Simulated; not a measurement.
Planning a GW calculation on SiO2 (I2_12_12_1).

The structure is orthorhombic, space group I2_12_12_1 (No. 24). Conventional cell: a = 4.115 Å, b = 4.420 Å, c = 15.572 Å, α = 90.00°, β = 90.00°, γ = 90.00°. Si has 4 O at 1.62 to 1.63 Å nearest. Nearest to Si lie 4 O at 1.62 to 1.64 Å. Nearest to O lie 2 Si at 1.62 to 1.63 Å. O has 2 Si at 1.62 Å nearest. Nearest to O lie 2 Si at 1.64 Å. Farther neighbours and most contacts between anions are not listed.

```xyz
12
Lattice="-2.0577 2.2100 7.7862 2.0577 -2.2100 7.7862 2.0577 2.2100 -7.7862" Properties=species:S:1:pos:R:3 pbc="T T T"
Si    2.0577    1.1050    4.8397
Si    0.0000    1.1050   10.7327
Si    0.0000    3.3151    0.9774
Si    0.0000    1.1050    6.8088
O     0.9858    2.5274    2.0000
O     3.1296   -0.3174    2.0000
O     0.9858    1.8927    5.7862
O     1.0719    2.5274   -2.0000
O     1.3548    0.0000    3.8931
O     0.7029    0.0000   11.6793
O     1.0288    0.2783    7.7862
O    -1.0289    1.9318    7.7862
```

Geometry: measured cell, ions relaxed with LDA. The runs that relaxed it are not among those shown.

Runs so far (start LDA, PAW set soft_1 files, 4×4×4 mesh). Times are wall times on 1 × NVIDIA H100 80GB HBM3 (shared by 6 runs) with 3 threads of AMD EPYC 7R13 (Zen 3), shared host, good to a factor of about two.

```
bands summed  cutoff (eV)  gap on the mesh (eV)     time
         145           50                 8.293     28 s
         353          100                 8.345     70 s
         622          150                 8.499  1.8 min
```

**Question.** What should the next rung give, with 1081 bands and screening to 220 eV, and where is the limit?

The error falls about as one over the bands when the cutoff rises with them. A line through the two highest rungs given predicts 8.585 eV; the run gave 8.593 eV, close to it. The two highest rungs put the limit near 8.719 eV, the pair below near 8.702 eV; their difference is a rough measure of what is unsettled in bands and cutoff; the mesh is a separate error.

Gaps are over the mesh's points; an edge off the mesh would be missed. Limits: not at the basis limit.

[Paths, hosts, dates, memory and timing lines, banners, echoed tables and standing remarks are left out of the program output.]

[Logs are printed without paths, hosts, clocks, repeated set-up lines and the standing remarks that a program may print on its own settings, such as how far it seeks lower states.]

[Runs of the session that timed out or met a known fault of the program may be left out.]

[Cells called generated may have been cut or substituted from an entry of the Crystallography Open Database or the Materials Project.]

[Hosts, paths, dates, database ids (printed as entryN), source tags and the programs' standing remarks are cut or masked in the printed files.]
